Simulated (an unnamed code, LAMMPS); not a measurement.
# An extra electron or hole in amorphous 32Ga2O3-68GeO2 (mol %) (69 atoms)

Does an extra electron or hole in amorphous 32Ga2O3-68GeO2 (mol %) (69 atoms) stay spread out, or do the atoms trap it?

Main program and level: unnamed code; Kohn-Sham DFT, PBE, PAW (set soft_1), plane waves.

### 1. Set-up

The cell holds 69 atoms: 12 Ga, 13 Ge and 44 O. Cell: a = 9.602 Å, b = 9.602 Å, c = 9.602 Å, α = 90.0°, β = 90.0°, γ = 90.0°. 69 atoms (12 Fe, 13 Ge, 44 O) placed at random at 4.43 g/cm³, melted at 5000 K for 10 ps at fixed volume with the Morse and Coulomb pair potential with partial charges (Pedone, Malavasi, Menziani, Cormack and Segre, J. Phys. Chem. B 110, 11780 (2006)). Quenched from 5000 K to 300 K at 20 K/ps and fixed volume, held 5 ps, then minimised at fixed cell. Then Fe was replaced by Ga and the cell scaled by 1.006 (the potential has no terms for the new elements, so the cell is a start for a DFT relaxation).

Limits known from the start: The quench rate of 20 K/ps is many orders above laboratory rates, so the cell is likely richer in defects and strain than a real sample. The network of bonds at the start is that of the classical potential that made the cell, and needn't be the one that DFT or experiment would give. The Brillouin zone is sampled at Γ only, in a cell whose shortest periodic width is 10 Å.

### 2. Single point at the start

The forces at the start show how far the geometry lies from a minimum of this functional.

File input.yaml:

```yaml
crystal:
  lattice:
    - [9.60207, 0.0, 0.0]
    - [0.0, 9.60207, 0.0]
    - [0.0, 0.0, 9.60207]
  atoms:
    - { symbol: Ga, position: [0.68117, 0.775, 0.30732] }
    - { symbol: Ga, position: [0.18414, 0.57939, 0.57594] }
    - { symbol: Ga, position: [0.17559, 0.75017, 0.92792] }
    - { symbol: Ga, position: [0.35387, 0.63618, 0.24343] }
    - { symbol: Ga, position: [0.71739, 0.08277, 0.09048] }
    - { symbol: Ga, position: [0.44506, 0.26089, 0.16359] }
    - { symbol: Ga, position: [0.6011, 0.85893, 0.71456] }
    - { symbol: Ga, position: [0.15945, 0.38522, 0.31872] }
    - { symbol: Ga, position: [0.87558, 0.85058, 0.00408] }
    - { symbol: Ga, position: [0.60377, 0.68561, 0.02438] }
    - { symbol: Ga, position: [0.39871, 0.9219, 0.03026] }
    - { symbol: Ga, position: [0.81801, 0.4382, 0.98333] }
    - { symbol: Ge, position: [0.97857, 0.61254, 0.17965] }
    - { symbol: Ge, position: [0.18983, 0.43007, 0.91796] }
    - { symbol: Ge, position: [0.75609, 0.15094, 0.79794] }
    - { symbol: Ge, position: [0.75266, 0.35816, 0.32532] }
    - { symbol: Ge, position: [0.24802, 0.93641, 0.64388] }
    - { symbol: Ge, position: [0.51433, 0.4043, 0.83513] }
    - { symbol: Ge, position: [0.09105, 0.03999, 0.19639] }
    - { symbol: Ge, position: [0.89519, 0.65351, 0.73111] }
    - { symbol: Ge, position: [0.45951, 0.98502, 0.38713] }
    - { symbol: Ge, position: [0.06896, 0.24274, 0.65491] }
    - { symbol: Ge, position: [0.53229, 0.56095, 0.51893] }
    - { symbol: Ge, position: [0.77775, 0.053, 0.49507] }
    - { symbol: Ge, position: [0.01221, 0.79443, 0.43895] }
    - { symbol: O, position: [0.26519, 0.88952, 0.81389] }
    - { symbol: O, position: [0.49269, 0.50424, 0.68676] }
    - { symbol: O, position: [0.89282, 0.91775, 0.50948] }
    - { symbol: O, position: [0.68963, 0.8625, 0.12271] }
    - { symbol: O, position: [0.41638, 0.85686, 0.27096] }
    - { symbol: O, position: [0.12079, 0.59552, 0.31203] }
    - { symbol: O, position: [0.77516, 0.99327, 0.89202] }
    - { symbol: O, position: [0.12384, 0.37506, 0.53466] }
    - { symbol: O, position: [0.19703, 0.57143, 0.79516] }
    - { symbol: O, position: [0.59893, 0.72711, 0.49818] }
    - { symbol: O, position: [0.88409, 0.72794, 0.31072] }
    - { symbol: O, position: [0.36411, 0.37605, 0.9324] }
    - { symbol: O, position: [0.36095, 0.57679, 0.45987] }
    - { symbol: O, position: [0.05127, 0.76232, 0.09004] }
    - { symbol: O, position: [0.88353, 0.45136, 0.24088] }
    - { symbol: O, position: [0.89673, 0.1885, 0.68055] }
    - { symbol: O, position: [0.17336, 0.79311, 0.55912] }
    - { symbol: O, position: [0.22309, 0.00771, 0.08014] }
    - { symbol: O, position: [0.33222, 0.41874, 0.22] }
    - { symbol: O, position: [0.98779, 0.77315, 0.8309] }
    - { symbol: O, position: [0.51255, 0.09234, 0.05706] }
    - { symbol: O, position: [0.82769, 0.63692, 0.04905] }
    - { symbol: O, position: [0.52545, 0.82589, 0.89681] }
    - { symbol: O, position: [0.91919, 0.02204, 0.13557] }
    - { symbol: O, position: [0.89155, 0.49111, 0.80193] }
    - { symbol: O, position: [0.56668, 0.62822, 0.21988] }
    - { symbol: O, position: [0.10868, 0.21014, 0.25337] }
    - { symbol: O, position: [0.61564, 0.49705, 0.94871] }
    - { symbol: O, position: [0.64636, 0.9832, 0.37909] }
    - { symbol: O, position: [0.07927, 0.48994, 0.04802] }
    - { symbol: O, position: [0.40959, 0.94773, 0.55977] }
    - { symbol: O, position: [0.16175, 0.09127, 0.62033] }
    - { symbol: O, position: [0.64951, 0.29018, 0.195] }
    - { symbol: O, position: [0.6068, 0.25972, 0.78801] }
    - { symbol: O, position: [0.09997, 0.92143, 0.33376] }
    - { symbol: O, position: [0.80953, 0.2067, 0.40803] }
    - { symbol: O, position: [0.9705, 0.64431, 0.56703] }
    - { symbol: O, position: [0.7329, 0.71877, 0.74712] }
    - { symbol: O, position: [0.65215, 0.4492, 0.4442] }
    - { symbol: O, position: [0.12562, 0.29933, 0.81494] }
    - { symbol: O, position: [0.33277, 0.69756, 0.04933] }
    - { symbol: O, position: [0.68081, 0.03587, 0.64789] }
    - { symbol: O, position: [0.41414, 0.14632, 0.33246] }
    - { symbol: O, position: [0.80531, 0.24255, 0.95999] }
kpoints:
  mp_grid: { grid: [1, 1, 1] }
hamiltonian:
  xc: pbe
  pseudopotentials: { kind: paw, paw: { folder: soft_1 } }
scf:
  occupations: { method: fermi_dirac, width: 0.05 }
output:
  forces: true
```

Launch:

```sh
$ dft run input.yaml --threads 4 --pin off --max-ram 8192MiB --backend cpu --events-out ev --progress --plain --runs-dir out
```

Numbers of over 12 decimals in the logs are rounded to 6 here.

What it wrote:

```text
[...]
Pseudopotentials: kind: paw
Pseudopotential: Ga, paw, valence charge 13, recommended cutoff 420 eV (normal), soft_1/Ga.paw
Pseudopotential: Ge, paw, valence charge 14, recommended cutoff 420 eV (normal), soft_1/Ge.paw
Pseudopotential: O, paw, valence charge 6, recommended cutoff 420 eV (normal), soft_1/O.paw
[... 5 lines on functional and potentials left out ...]
Crystal: 69 atoms, lattice volume = 885.308 Å³
Basis set: ecut = 420 eV, 17269 PW (Γ), exchange–correlation on 144×144×144 points (8 copies of the dense FFT grid, shifted against one another)
Bands: 370, of which v1, the nominal top of the filled ones, is band 301 counted from 1 (300 counted from 0)
Symmetry: 1 space group operations
Space group: P1 (ITA 1), of the structure as read, at distance tolerance 9.6e-5 Å
k-points: 1
[... 7 lines on functional and potentials left out ...]
Initial density: superposition of atomic densities (chi_scale 0.1, normalization cell, long waves kept (reshape's long-wave potential 0.54 eV rms))
Initial wavefunctions: pseudopotential atomic-orbital guess
[...]
SCF iter   1: F=—  HF=-126209.160459 eV  |F-HF|=—  |Δ(HF+E_count)|=         —  Δρ=1.08e-1  dr2=6.49e1  ethr=3.10e-3  ⟨swp⟩=5.0  Hψ=1418  notcnv=0  defer=28
preconditioner: auto → Resta (q_TF=auto, 2.558 Å⁻¹)  ε∞=3.3  [insulator: Δε(μ)=1.500 eV  Ē_g=20.059 eV  σ=0.050 eV  W_gap=1.00  n_scr=250 (ndim 8)  ℏωp=30.6 eV  f_vac=0.087  D(μ)=0.00/eV (n_scr^D=0)  ε∞_Penn≈3.3]
SCF iter   2: F=—  HF=-126192.541219 eV  |F-HF|=—  |Δ(HF+E_count)|=    1.66e1  Δρ=4.76e-2  dr2=1.07e1  ethr=3.10e-3  ⟨swp⟩=2.0  Hψ=659  notcnv=0  defer=62
SCF iter   3: F=—  HF=-126189.464374 eV  |F-HF|=—  |Δ(HF+E_count)|=    3.08e0  Δρ=1.58e-2  dr2=2.00e0  ethr=1.78e-3  ⟨swp⟩=3.0  Hψ=434  notcnv=0  defer=41
automatic band count: iteration 3 solves 349 bands in place of 370: the levels show a gap, and the empty bands left out lie too high to hold charge; the band table lists the bands solved (type scf.n_extra_bands for more)
SCF iter   4: F=—  HF=-126189.135413 eV  |F-HF|=—  |Δ(HF+E_count)|=   3.29e-1  Δρ=4.94e-3  dr2=1.92e-1  ethr=3.32e-4  ⟨swp⟩=3.0  Hψ=604  notcnv=0  defer=40
SCF iter   5: F=—  HF=-126189.195718 eV  |F-HF|=—  |Δ(HF+E_count)|=   6.03e-2  Δρ=3.39e-3  dr2=8.57e-2  ethr=3.19e-5  ⟨swp⟩=3.0  Hψ=569  notcnv=0  defer=40
[...]
SCF iter  13: F=—  HF=-126189.217320 eV  |F-HF|=—  |Δ(HF+E_count)|=   7.76e-7  Δρ=6.44e-6  dr2=3.44e-7  ethr=1.39e-10  ⟨swp⟩=2.0  Hψ=556  notcnv=0  defer=40
SCF iter  14: F=-126189.217320 eV  HF=-126189.217320 eV  |F-HF|=1.89e-8  |Δ(HF+E_count)|=   6.44e-8  Δρ=2.46e-6  dr2=5.14e-8  ethr=1.66e-11  ⟨swp⟩=3.0  Hψ=1218  notcnv=0
SCF 1 converged in 14 iterations: F = -126189.217320 eV  dr2 = 5.14e-8
[...]
SCF converged after 14 iterations
Free energy (F): -126189.217320 eV
Harris-Foulkes:  -126189.217320 eV  (|F-HF|=1.89e-8)
Internal energy: -126189.217009 eV  (E = F + TS)
E sigma→0 (E₀):  -126189.217165 eV
Entropy (-TS):   -0.000312 eV (-0.005 meV/atom)
Fermi energy:    6.161684 eV
--- Per-component energies (eV) ---
[...]
Σ components = -126189.217320   (vs F -126189.217320, Δ=0.00e0)
--- Forces (eV/Å), atoms counted from 1 ---
  atom   1  Ga    -0.40972505    -0.22857711     0.14207776
  atom   2  Ga    -0.15037176    -0.08980617     1.29263629
  atom   3  Ga    -0.90350407    -0.72881290    -0.58570866
  atom   4  Ga     0.85855896     0.25279934    -0.30563130
[...]
atom  69  O      0.43468933     0.51469144     1.28101819
  max |Σ_I F_I| component: 1.18e-5 eV/Å
```

Elapsed: 11 s, on 4 threads of Arm Neoverse V2, shared host; peak memory 1.3 GiB.

The column dr2 measures how far the density is from self-consistency, as an energy; F and HF (Harris–Foulkes) agree once it is small.

The r.m.s. force at the start is 0.89 eV/Å.

### 3. Relaxation

The atoms are relaxed in the fixed cell, aiming at the force tolerance of the input.

File input.yaml:

```yaml
crystal:
  lattice:
    - [9.60207, 0.0, 0.0]
    - [0.0, 9.60207, 0.0]
    - [0.0, 0.0, 9.60207]
  atoms:
    [... the 69 atom lines of step 2 ...]
kpoints:
  mp_grid: { grid: [1, 1, 1] }
hamiltonian:
  xc: pbe
  pseudopotentials: { kind: paw, paw: { folder: soft_1 } }
scf:
  occupations: { method: fermi_dirac, width: 0.05 }
output:
  forces: true
relax:
  f_tol: 0.05
  max_steps: 120
```

What it wrote:

```text
[...]
Crystal: 69 atoms, lattice volume = 885.308 Å³
Basis set: ecut = 420 eV, 17269 PW (Γ), exchange–correlation on 144×144×144 points (8 copies of the dense FFT grid, shifted against one another)
Bands: 370, of which v1, the nominal top of the filled ones, is band 301 counted from 1 (300 counted from 0)
Symmetry: 1 space group operations
[...]
k-points: 1
[...]
SCF iter   1: F=—  HF=-126209.160459 eV  |F-HF|=—  |Δ(HF+E_count)|=         —  Δρ=1.08e-1  dr2=6.49e1  ethr=3.10e-3  ⟨swp⟩=5.0  Hψ=1418  notcnv=0  defer=28
[...]
SCF iter   9: F=—  HF=-126189.217247 eV  |F-HF|=—  |Δ(HF+E_count)|=   1.44e-4  Δρ=8.75e-5  dr2=8.18e-5  ethr=1.34e-7  ⟨swp⟩=2.0  Hψ=608  notcnv=0  defer=61
SCF iter  10: F=-126189.217302 eV  HF=-126189.217313 eV  |F-HF|=1.08e-5  |Δ(HF+E_count)|=   6.55e-5  Δρ=5.91e-5  dr2=3.01e-5  ethr=1.04e-8  ⟨swp⟩=4.0  Hψ=964  notcnv=0
SCF 1 converged in 10 iterations: F = -126189.217302 eV  dr2 = 3.01e-5
[...]
relax step   1: F+E_penalty+E_count = -126189.21730215 eV  Δ(F+E_penalty+E_count) = +0.000e0 eV  max|allowed force component| = 2.834e0 eV/Å  Δτ_max = 0.0000 Å  (10 SCF iters, dr2 threshold 6.25e-5 eV, accepted)
[...]
relax step   2: F+E_penalty+E_count = -126192.29825180 eV  Δ(F+E_penalty+E_count) = -3.081e0 eV  max|allowed force component| = 1.406e0 eV/Å  Δτ_max = 0.1863 Å  (7 SCF iters, dr2 threshold 1.00e-4 eV, accepted)
[...]
relax step   3: F+E_penalty+E_count = -126193.69826409 eV  Δ(F+E_penalty+E_count) = -1.400e0 eV  max|allowed force component| = 5.856e-1 eV/Å  Δτ_max = 0.1950 Å  (7 SCF iters, dr2 threshold 1.00e-4 eV, accepted)
relax step   4: F+E_penalty+E_count = -126194.39957885 eV  Δ(F+E_penalty+E_count) = -7.013e-1 eV  max|allowed force component| = 5.608e-1 eV/Å  Δτ_max = 0.2000 Å  (8 SCF iters, dr2 threshold 5.95e-5 eV, accepted)
relax step   5: F+E_penalty+E_count = -126194.83823236 eV  Δ(F+E_penalty+E_count) = -4.387e-1 eV  max|allowed force component| = 5.044e-1 eV/Å  Δτ_max = 0.1947 Å  (7 SCF iters, dr2 threshold 5.46e-5 eV, accepted)
relax step   6: F+E_penalty+E_count = -126195.17085173 eV  Δ(F+E_penalty+E_count) = -3.326e-1 eV  max|allowed force component| = 2.975e-1 eV/Å  Δτ_max = 0.2000 Å  (7 SCF iters, dr2 threshold 1.00e-4 eV, accepted)
relax step   7: F+E_penalty+E_count = -126195.28023583 eV  Δ(F+E_penalty+E_count) = -1.094e-1 eV  max|allowed force component| = 8.671e-1 eV/Å  Δτ_max = 0.1949 Å  (8 SCF iters, dr2 threshold 3.08e-5 eV, accepted)
relax step   8: F+E_penalty+E_count = -126195.46382578 eV  Δ(F+E_penalty+E_count) = -1.836e-1 eV  max|allowed force component| = 2.186e-1 eV/Å  Δτ_max = 0.2000 Å  (7 SCF iters, dr2 threshold 1.00e-4 eV, accepted)
relax step   9: F+E_penalty+E_count = -126195.60365341 eV  Δ(F+E_penalty+E_count) = -1.398e-1 eV  max|allowed force component| = 3.642e-1 eV/Å  Δτ_max = 0.2000 Å  (9 SCF iters, dr2 threshold 3.04e-6 eV, accepted)
relax step  10: F+E_penalty+E_count = -126195.72480740 eV  Δ(F+E_penalty+E_count) = -1.212e-1 eV  max|allowed force component| = 5.290e-1 eV/Å  Δτ_max = 0.1961 Å  (8 SCF iters, dr2 threshold 8.43e-6 eV, accepted)
relax step  11: F+E_penalty+E_count = -126195.93154741 eV  Δ(F+E_penalty+E_count) = -2.067e-1 eV  max|allowed force component| = 2.576e-1 eV/Å  Δτ_max = 0.2000 Å  (7 SCF iters, dr2 threshold 1.00e-4 eV, accepted)
relax step  12: F+E_penalty+E_count = -126196.04102629 eV  Δ(F+E_penalty+E_count) = -1.095e-1 eV  max|allowed force component| = 1.516e-1 eV/Å  Δτ_max = 0.2000 Å  (8 SCF iters, dr2 threshold 1.57e-5 eV, accepted)
relax step  13: F+E_penalty+E_count = -126196.05048203 eV  Δ(F+E_penalty+E_count) = -9.456e-3 eV  max|allowed force component| = 2.201e-1 eV/Å  Δτ_max = 0.0565 Å  (7 SCF iters, dr2 threshold 5.45e-6 eV, accepted)
relax step  14: F+E_penalty+E_count = -126196.05986160 eV  Δ(F+E_penalty+E_count) = -9.380e-3 eV  max|allowed force component| = 3.212e-1 eV/Å  Δτ_max = 0.1099 Å  (7 SCF iters, dr2 threshold 1.68e-5 eV, accepted)
relax step  15: F+E_penalty+E_count = -126196.06822533 eV  Δ(F+E_penalty+E_count) = -8.364e-3 eV  max|allowed force component| = 1.547e-1 eV/Å  Δτ_max = 0.0489 Å  (6 SCF iters, dr2 threshold 1.00e-4 eV, accepted)
relax step  16: F+E_penalty+E_count = -126196.07485378 eV  Δ(F+E_penalty+E_count) = -6.628e-3 eV  max|allowed force component| = 2.382e-2 eV/Å  Δτ_max = 0.0257 Å  (6 SCF iters, dr2 threshold 5.56e-6 eV, accepted)
[...]
relax step  17: F+E_penalty+E_count = -126196.07485435 eV  Δ(F+E_penalty+E_count) = -5.677e-7 eV  max|allowed force component| = 2.392e-2 eV/Å  Δτ_max = 0.0000 Å  (4 SCF iters, accepted)
SCF converged after 4 iterations
Free energy (F): -126196.074854 eV
[...]
Internal energy: -126196.074854 eV  (E = F + TS)
E sigma→0 (E₀):  -126196.074854 eV
Entropy (-TS):   -0.000000 eV (-0.000 meV/atom)
Fermi energy:    6.304993 eV
[...]
Σ components = -126196.074854   (vs F -126196.074854, Δ=0.00e0)
--- Forces (eV/Å), atoms counted from 1 ---
  atom   1  Ga    -0.00687635    -0.01061728    -0.00272276
  atom   2  Ga     0.00989062     0.00369233    -0.01376170
  atom   3  Ga    -0.01309224     0.00139496     0.00868011
  atom   4  Ga    -0.00071315     0.00164771     0.00057371
[...]
atom  69  O     -0.00154523     0.01099296     0.00640044
  max |Σ_I F_I| component: 5.81e-5 eV/Å
--- Relaxed structure (17 steps of the walk, 17 accepted, 0 SCFs on fresh bases) ---
  F+E_penalty+E_count = -126196.07485435 eV   max|allowed force component| = 2.392e-2 eV/Å
  atoms:
    - { symbol: Ga, position: [0.670810, 0.747129, 0.289781] }
    - { symbol: Ga, position: [0.180247, 0.582757, 0.572703] }
    - { symbol: Ga, position: [0.164322, 0.735638, 0.927249] }
    - { symbol: Ga, position: [0.337143, 0.591567, 0.226861] }
[...]
- { symbol: O, position: [0.829602, 0.267911, 0.950666] }
```

The job ended after 1.8 min (4 threads; peak memory 1.3 GiB).

The relaxation converged after 17 steps, 6.86 eV below its start, with a largest force component of 0.024 eV/Å.

(Part 1 of 4 ends here.)

[Logs are printed without paths, hosts, clocks, repeated set-up lines and the standing remarks that a program may print on its own settings, such as how far it seeks lower states.]

[Hosts, paths, dates, database ids (printed as entryN), source tags and the programs' standing remarks are cut or masked in the printed files.]
